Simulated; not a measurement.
## ZrSe2 (P-3m1): the dielectric response by several routes

Wanted: ε∞ of ZrSe2 (P-3m1) from perturbation theory, a sum over states and the RPA step of G0W0, with cost.

Program: an electronic-structure code. Level of theory: linear response on PBE, plane waves, PAW. Results are calculated unless marked as measured.

## 1. The structure

It takes space group P-3m1 (No. 164, trigonal). Conventional cell: a = 3.766 Å, b = 3.766 Å, c = 6.150 Å, α = 90.00°, β = 90.00°, γ = 120.00°. Nearest to Zr lie 6 Se at 2.69 Å. Se has 3 Zr at 2.69 Å nearest. Farther neighbours and most contacts between anions are not listed.

Geometry: measured lattice cell, ions relaxed with PBE; the structure entry is the Materials Project's. The runs that relaxed it are not among those shown.

## 2. Response to a homogeneous field

ε∞ sets how strongly the crystal screens. Perturbation theory gives it with local fields and without a sum over empty bands.

This step: dielectric response by perturbation theory, PBE, plane waves, PAW; PAW set soft_1.

The input, input.yaml:

```yaml
crystal:
  lattice:
    - [3.766, 0.0, 0.0]
    - [-1.883, 3.261452, 0.0]
    - [0.0, 0.0, 6.15]
  atoms:
    - { symbol: Zr, position: [0.0, 0.0, 0.0] }
    - { symbol: Se, position: [0.6666666667, 0.3333333333, 0.7419461872] }
    - { symbol: Se, position: [0.3333333333, 0.6666666667, 0.2580538128] }
kpoints:
  mp_grid: { grid: [6, 6, 4] }
hamiltonian:
  xc: pbe
  pseudopotentials: { kind: paw, paw: { folder: soft_1 } }
scf:
  occupations: { method: fixed }
dielectric: {}
```

Command:

```sh
> dft run input.yaml --threads 3 --pin off --max-ram 92160MiB --backend cuda --events-out ev --progress --plain --runs-dir out --devices 1 --max-vram 13GiB
```

Numbers of over 12 decimals in the logs are rounded to 6 here.

The program printed:

```text
GPUs: using 1 of 1 available (devices: 1).
Engine: dft, x86_64-unknown-linux-gnu
Pseudopotentials: kind: paw
Pseudopotential: Zr, paw, valence charge 12, recommended cutoff 420 eV (normal), soft_1/Zr.paw
Pseudopotential: Se, paw, valence charge 16, recommended cutoff 420 eV (normal), soft_1/Se.paw
Functional definition: PBE
  parameter kappa = 0.804
  parameter beta = 0.066725
  exchange = pbe_x(kappa = kappa, mu = beta*pi^2/3)
  correlation = pbe_c(beta = beta)
device memory: the entry about to start is reckoned to put 1.6 GiB on a device that reports 44.4 GiB free (of which the cap on the GPU budget leaves the run 13.0 GiB)
GPU FFT provider: cuFFT
GPU libraries: cuBLAS 13.8.2, cuFFT 12.4.0, cuSOLVER 12.3.4
Crystal: 3 atoms, lattice volume = 75.538 Å³
Basis set: ecut = 420 eV, 1473 PW (Γ), exchange–correlation on 54×54×90 points (8 copies of the dense FFT grid, shifted against one another)
Bands: 27, of which v1, the nominal top of the filled ones, is band 22 counted from 1 (21 counted from 0)
Symmetry: 12 space group operations
k-points: 47 of 144 (irreducible under 2 space group operations, time reversal used)
Non-local potential: Zr, projectors of the file, l = 0: 3, l = 1: 2, l = 2: 2, l = 3: 1
Non-local potential: Se, projectors of the file, l = 0: 2, l = 1: 2, l = 2: 3, l = 3: 1
PAW form: soft (Blöchl's): semilocal exchange-correlation on the pseudo side does not see the compensation charge
PAW one-centre angular grid: Zr, 590 points (default); XC on 64 Gauss nodes
PAW one-centre angular grid: Se, 590 points (default); XC on 64 Gauss nodes
Initial density: superposition of atomic densities (chi_scale 0.1, normalization cell, long waves kept (reshape's long-wave potential 0.07 eV rms))
Initial wavefunctions: pseudopotential atomic-orbital guess
GPU buffer pool allocated for 32805 grid points (all kernels)
GPU transforms: local potential and band sums: pruned to the plane-wave sphere, on 25×25×45
Functional: x = pbe(κ = 0.804, μ = 0.219515), c = pbe(β = 0.066725)
SCF iter   1: F=—  HF=-15129.164941 eV  |F-HF|=—  |Δ(HF+E_count)|=         —  Δρ=8.52e-2  dr2=2.20e1  ethr=3.10e-3  ⟨swp⟩=4.4  Hψ=4568  notcnv=0  defer=106
preconditioner: auto → Resta (q_TF=auto, 2.493 Å⁻¹)  ε∞=7.1  [insulator: Δε(μ)=0.000 eV  Ē_g=6.896 eV  n_scr=22 (ndim 8)  ℏωp=17.1 eV  f_vac=0.019  ε∞_Penn≈7.1]
SCF iter   2: F=—  HF=-15126.385686 eV  |F-HF|=—  |Δ(HF+E_count)|=    2.78e0  Δρ=3.13e-2  dr2=9.66e-1  ethr=3.10e-3  ⟨swp⟩=3.3  Hψ=2998  notcnv=0  defer=127
SCF iter   3: F=—  HF=-15126.141355 eV  |F-HF|=—  |Δ(HF+E_count)|=   2.44e-1  Δρ=1.77e-2  dr2=3.44e-1  ethr=2.19e-3  ⟨swp⟩=2.8  Hψ=2503  notcnv=0  defer=131
SCF iter   4: F=—  HF=-15126.066287 eV  |F-HF|=—  |Δ(HF+E_count)|=   7.51e-2  Δρ=3.71e-3  dr2=3.13e-2  ethr=7.81e-4  ⟨swp⟩=2.0  Hψ=1688  notcnv=0  defer=122
SCF iter   5: F=—  HF=-15126.059576 eV  |F-HF|=—  |Δ(HF+E_count)|=   6.71e-3  Δρ=2.22e-3  dr2=8.56e-3  ethr=7.11e-5  ⟨swp⟩=2.0  Hψ=2304  notcnv=0  defer=138
SCF iter   6: F=—  HF=-15126.060431 eV  |F-HF|=—  |Δ(HF+E_count)|=   8.55e-4  Δρ=7.29e-4  dr2=6.23e-4  ethr=1.95e-5  ⟨swp⟩=2.1  Hψ=1607  notcnv=0  defer=139
SCF iter   7: F=—  HF=-15126.060677 eV  |F-HF|=—  |Δ(HF+E_count)|=   2.46e-4  Δρ=1.45e-4  dr2=3.49e-5  ethr=1.42e-6  ⟨swp⟩=2.0  Hψ=1695  notcnv=0  defer=134
SCF iter   8: F=—  HF=-15126.060715 eV  |F-HF|=—  |Δ(HF+E_count)|=   3.80e-5  Δρ=5.75e-5  dr2=3.77e-6  ethr=7.94e-8  ⟨swp⟩=2.0  Hψ=1551  notcnv=0  defer=48
SCF iter   9: F=—  HF=-15126.060729 eV  |F-HF|=—  |Δ(HF+E_count)|=   1.40e-5  Δρ=1.77e-5  dr2=2.75e-7  ethr=8.56e-9  ⟨swp⟩=2.0  Hψ=1673  notcnv=0  defer=49
SCF iter  10: F=—  HF=-15126.060730 eV  |F-HF|=—  |Δ(HF+E_count)|=   2.06e-7  Δρ=6.19e-6  dr2=5.18e-8  ethr=6.24e-10  ⟨swp⟩=2.0  Hψ=1789  notcnv=0  defer=49
SCF iter  11: F=—  HF=-15126.060730 eV  |F-HF|=—  |Δ(HF+E_count)|=   1.70e-8  Δρ=1.13e-6  dr2=7.90e-10  ethr=1.18e-10  ⟨swp⟩=2.0  Hψ=1802  notcnv=0  defer=49
SCF iter  12: F=-15126.060730 eV  HF=-15126.060730 eV  |F-HF|=3.27e-11  |Δ(HF+E_count)|=  6.29e-10  Δρ=2.12e-7  dr2=3.19e-11  ethr=1.00e-12  ⟨swp⟩=9.2  Hψ=5104  notcnv=0
SCF 1 converged in 12 iterations: F = -15126.060730 eV  dr2 = 3.19e-11
  greatest PAW one-centre occupation: 1.000 electrons in one spin orbital (limit 2), on the Se atom at site 2 (counted from 0), in its partial waves of l = 2
the response reads at least the filled bands of the reference SCF and the lowest empty band at each k-point, and that SCF's band table does not vouch for those bands. The notice of the band table in this run's record says why
device memory: the entry about to start is reckoned to put 0.4 GiB on a device that reports 39.6 GiB free (of which the cap on the GPU budget leaves the run 13.0 GiB)
NSCF: frozen V_eff on 1 k-points
device memory: the entry about to start is reckoned to put 0.4 GiB on a device that reports 39.6 GiB free (of which the cap on the GPU budget leaves the run 13.0 GiB)
NSCF: frozen V_eff on 1 k-points
device memory: the entry about to start is reckoned to put 0.4 GiB on a device that reports 40.2 GiB free (of which the cap on the GPU budget leaves the run 13.0 GiB)
NSCF: frozen V_eff on 1 k-points
device memory: the entry about to start is reckoned to put 0.4 GiB on a device that reports 40.2 GiB free (of which the cap on the GPU budget leaves the run 13.0 GiB)
NSCF: frozen V_eff on 1 k-points
device memory: the entry about to start is reckoned to put 0.4 GiB on a device that reports 40.1 GiB free (of which the cap on the GPU budget leaves the run 13.0 GiB)
NSCF: frozen V_eff on 1 k-points
device memory: the entry about to start is reckoned to put 0.4 GiB on a device that reports 40.5 GiB free (of which the cap on the GPU budget leaves the run 13.0 GiB)
NSCF: frozen V_eff on 1 k-points
device memory: the entry about to start is reckoned to put 0.4 GiB on a device that reports 42.1 GiB free (of which the cap on the GPU budget leaves the run 13.0 GiB)
NSCF: frozen V_eff on 1 k-points
device memory: the entry about to start is reckoned to put 0.4 GiB on a device that reports 42.2 GiB free (of which the cap on the GPU budget leaves the run 13.0 GiB)
NSCF: frozen V_eff on 1 k-points
device memory: the entry about to start is reckoned to put 0.4 GiB on a device that reports 42.2 GiB free (of which the cap on the GPU budget leaves the run 13.0 GiB)
NSCF: frozen V_eff on 1 k-points
device memory: the entry about to start is reckoned to put 0.4 GiB on a device that reports 41.9 GiB free (of which the cap on the GPU budget leaves the run 13.0 GiB)
NSCF: frozen V_eff on 1 k-points
[...]
NSCF: frozen V_eff on 1 k-points
device memory: the entry about to start is reckoned to put 0.4 GiB on a device that reports 37.5 GiB free (of which the cap on the GPU budget leaves the run 13.0 GiB)
NSCF: frozen V_eff on 1 k-points
device memory: the entry about to start is reckoned to put 0.4 GiB on a device that reports 37.5 GiB free (of which the cap on the GPU budget leaves the run 13.0 GiB)
NSCF: frozen V_eff on 1 k-points
[...]
NSCF: frozen V_eff on 1 k-points
[...]
NSCF: frozen V_eff on 1 k-points
[...]
NSCF: frozen V_eff on 1 k-points
[...]
NSCF: frozen V_eff on 1 k-points
device memory: the entry about to start is reckoned to put 0.4 GiB on a device that reports 34.5 GiB free (of which the cap on the GPU budget leaves the run 13.0 GiB)
NSCF: frozen V_eff on 1 k-points
device memory: the entry about to start is reckoned to put 0.4 GiB on a device that reports 34.5 GiB free (of which the cap on the GPU budget leaves the run 13.0 GiB)
NSCF: frozen V_eff on 1 k-points
device memory: the entry about to start is reckoned to put 0.4 GiB on a device that reports 34.6 GiB free (of which the cap on the GPU budget leaves the run 13.0 GiB)
NSCF: frozen V_eff on 1 k-points
device memory: the entry about to start is reckoned to put 0.4 GiB on a device that reports 34.5 GiB free (of which the cap on the GPU budget leaves the run 13.0 GiB)
NSCF: frozen V_eff on 1 k-points
device memory: the entry about to start is reckoned to put 0.4 GiB on a device that reports 34.5 GiB free (of which the cap on the GPU budget leaves the run 13.0 GiB)
NSCF: frozen V_eff on 1 k-points
device memory: the entry about to start is reckoned to put 0.4 GiB on a device that reports 35.1 GiB free (of which the cap on the GPU budget leaves the run 13.0 GiB)
NSCF: frozen V_eff on 1 k-points
device memory: the entry about to start is reckoned to put 0.4 GiB on a device that reports 34.5 GiB free (of which the cap on the GPU budget leaves the run 13.0 GiB)
NSCF: frozen V_eff on 1 k-points
device memory: the entry about to start is reckoned to put 0.4 GiB on a device that reports 34.5 GiB free (of which the cap on the GPU budget leaves the run 13.0 GiB)
NSCF: frozen V_eff on 1 k-points
device memory: the entry about to start is reckoned to put 0.1 GiB on a device that reports 36.6 GiB free (of which the cap on the GPU budget leaves the run 13.0 GiB)
device memory: the entry about to start is reckoned to put 1.0 GiB on a device that reports 34.5 GiB free (of which the cap on the GPU budget leaves the run 13.0 GiB)
DFPT response loops at Γ: preconditioner auto → Resta (q_TF=auto, 2.493 Å⁻¹)  ε∞=17.4 (no band partly filled); β = 1.00, the filter's whole step (`scf.mixing.beta` (0.50) is not read by the response loops at its default; to damp them type it under 1.00, their step now; it binds the ground state too); Broyden in place of MSR1
── the response to a field inside a basis, on 14×14×8 k-points: an SCF that follows is theirs, and a resumed run solves both again ──
device memory: the entry about to start is reckoned to put 0.6 GiB on a device that reports 28.4 GiB free (of which the cap on the GPU budget leaves the run 13.0 GiB)
GPU FFT provider: cuFFT
GPU libraries: cuBLAS 13.8.2, cuFFT 12.4.0, cuSOLVER 12.3.4
Bands: 23, of which v1, the nominal top of the filled ones, is band 22 counted from 1 (21 counted from 0)
k-points: 420 of 1568 (irreducible under 4 space group operations)
Initial density: handed on by an earlier stage of this run
Initial wavefunctions: pseudopotential atomic-orbital guess (no wavefunctions were taken with the density)
GPU buffer pool allocated for 32805 grid points (all kernels)
GPU transforms: band sums: pruned to the plane-wave sphere, on 25×25×45
Eigensolver: Dense (420 Hₖ)
SCF iter   1: F=—  HF=-15126.077296 eV  |F-HF|=—  |Δ(HF+E_count)|=         —  Δρ=7.47e-4  dr2=8.76e-4  ethr=1.00e-1
preconditioner: auto → Resta (q_TF=auto, 2.493 Å⁻¹)  ε∞=9.0  [insulator: Δε(μ)=0.300 eV  Ē_g=6.036 eV  n_scr=22 (ndim 8)  ℏωp=17.1 eV  f_vac=0.047  ε∞_Penn≈9.0]
SCF iter   2: F=—  HF=-15126.077131 eV  |F-HF|=—  |Δ(HF+E_count)|=   1.64e-4  Δρ=2.67e-4  dr2=5.56e-5  ethr=1.99e-6
SCF iter   3: F=—  HF=-15126.077122 eV  |F-HF|=—  |Δ(HF+E_count)|=   8.83e-6  Δρ=1.29e-4  dr2=1.26e-5  ethr=1.26e-7
SCF iter   4: F=—  HF=-15126.077122 eV  |F-HF|=—  |Δ(HF+E_count)|=   1.70e-7  Δρ=2.94e-5  dr2=6.33e-7  ethr=2.87e-8
SCF iter   5: F=-15126.077122 eV  HF=-15126.077122 eV  |F-HF|=4.26e-8  |Δ(HF+E_count)|=   9.34e-8  Δρ=1.06e-5  dr2=8.48e-8  ethr=1.44e-9
SCF 1 converged in 5 iterations: F = -15126.077122 eV  dr2 = 8.48e-8
device memory: the entry about to start is reckoned to put 0.1 GiB (of the 0.5 GiB reckoned in all, the device holds 0.4 GiB already) on a device that reports 42.4 GiB free (of which the cap on the GPU budget leaves the run 12.6 GiB)
device memory: the entry about to start is reckoned to put 3.7 GiB on a device that reports 38.3 GiB free (of which the cap on the GPU budget leaves the run 12.9 GiB)
DFPT response loops at Γ: preconditioner auto → Resta (q_TF=auto, 2.493 Å⁻¹)  ε∞=13.8 (no band partly filled); β = 1.00, the filter's whole step (`scf.mixing.beta` (0.50) is not read by the response loops at its default; to damp them type it under 1.00, their step now; it binds the ground state too); Broyden in place of MSR1
WARN: field response: inside a basis, on 14×14×8 points, no mesh in reach settles it: take ε∞, Z* and everything formed from them with what they may err, as stated (eps_inf_uncertainty, zstar_uncertainty_e), and compare with field_mesh: kpoints on a denser kpoints.mp_grid
SCF converged after 12 iterations
Free energy (F): -15126.060730 eV
Harris-Foulkes:  -15126.060730 eV  (|F-HF|=3.27e-11)
Internal energy: -15126.060730 eV  (E = F + TS)
E sigma→0 (E₀):  -15126.060730 eV
Fermi energy:    8.837190 eV
--- Per-component energies (eV) ---
  E_band       = -895.053785
  E_kinetic    = 537.580918
  E_local      = -6182.489046  (includes V_loc(G=0)·N_el)
  E_nonlocal   = -636.144271
  E_hartree    = 3110.334672
  E_xc         = -326.082570
  E_vxc        = -365.027787  (∫ρ·V_xc dr)
  E_paw        = -7223.317908  (= ΣΔE_a)
  E_vpaw       = -469.642198  (= ΣTr[D̂ρ^β])
  E_aug_tail   = -0.000795  (compensation charges beyond the density's cutoff)
  E_ewald      = -4405.941730
  E_smearing   = -0.000000  (= −TS)
  E_closure    = -0.000000  (closes the sum)
  Σ components = -15126.060730   (vs F -15126.060730, Δ=0.00e0)
--- Band table (eV; the first three rows and the last of 47) ---
  k-point 0: bands = [... 18 lower, 6.1827, 8.8047, 8.8047, 8.8372, 9.8655, 9.8655, 10.2249, 12.9710, ... 1 higher]
  k-point 1: bands = [... 18 lower, 6.2120, 7.7274, 8.6989, 8.6989, 9.8501, 9.8501, 10.5618, 13.1923, ... 1 higher]
  k-point 2: bands = [... 18 lower, 6.2428, 6.5615, 8.5971, 8.5971, 9.8340, 9.8340, 10.6771, 13.4271, ... 1 higher]
  k-point 46: bands = [... 18 lower, 6.1197, 6.3844, 6.5635, 7.0886, 10.1312, 10.9567, 11.5919, 12.8620, ... 1 higher]
--- Dielectric response (ions clamped): 3 representative field directions + reference, inside a basis on a mesh of 1568 k-points (Σ response iterations 18) ---
  ε∞ (high-frequency dielectric tensor):
       16.500890    -0.000000     0.000000
        0.000000    16.500890     0.000000
        0.000000     0.000000     8.218763
  Born effective charges Z* (e; rows j = field, columns β = displacement):
    site 0:
         7.56186    0.00000    0.00000
         0.00000    7.56186    0.00000
         0.00000    0.00000    2.04539
    site 1:
        -3.78093   -0.00000   -0.00000
        -0.00000   -3.78093   -0.00000
        -0.00000   -0.00000   -1.02269
    site 2:
        -3.78093   -0.00000   -0.00000
        -0.00000   -3.78093   -0.00000
        -0.00000   -0.00000   -1.02269
  Z* charge neutrality: 5.452e-3 e pre-enforcement
  solved inside a basis spanned on kpoints, on 14×14×8 k-points, which do not settle them: ε∞ is read to err by 1.3e-1, Z* by 9.3e-2 e (field_mesh: kpoints solves on kpoints); Z* is corrected for what the basis lacks
```

It took 2.1 min on 1 × NVIDIA H100 80GB HBM3 (shared by 6 runs) with 3 threads of AMD EPYC 7R13 (Zen 3), shared host; peak memory 4.6 GiB; 3.7 min of CPU time.

In the SCF lines HF is the Harris–Foulkes energy and dr2 the Hartree energy of the density residual, in eV; the loop may stop once dr2 is under the threshold and the program's other checks hold. Hψ counts applications of the Hamiltonian.

Numbers from this step:

```yaml
stated_error_of_eps_infinity: 0.13
```

One over ε∞ averages 0.08, well under the quarter of exact exchange in PBE0, which by this rule of thumb may open the gap too far.

High-frequency dielectric tensor:

```
16.50  0.00  0.00
 0.00 16.50  0.00
 0.00  0.00  8.22
```

Born effective charge (e), principal values of the symmetric part by kind of site:

```tsv
atom	atoms with these values	low	middle	high	mean
Zr1	1	2.05	7.56	7.56	5.72
Se2	2	-3.78	-3.78	-1.02	-2.86
```

In full for Zr1:

```
7.56 0.00 0.00
0.00 7.56 0.00
0.00 0.00 2.05
```

(Part 1 of 2 ends here.)

[Paths, hosts, dates, memory and timing lines, banners, echoed tables and standing remarks are left out of the program output.]

[Logs are printed without paths, hosts, clocks, repeated set-up lines and the standing remarks that a program may print on its own settings, such as how far it seeks lower states.]

[Runs of the session that timed out or met a known fault of the program may be left out.]

[Cells called generated may have been cut or substituted from an entry of the Crystallography Open Database or the Materials Project.]

[Hosts, paths, dates, database ids (printed as entryN), source tags and the programs' standing remarks are cut or masked in the printed files.]
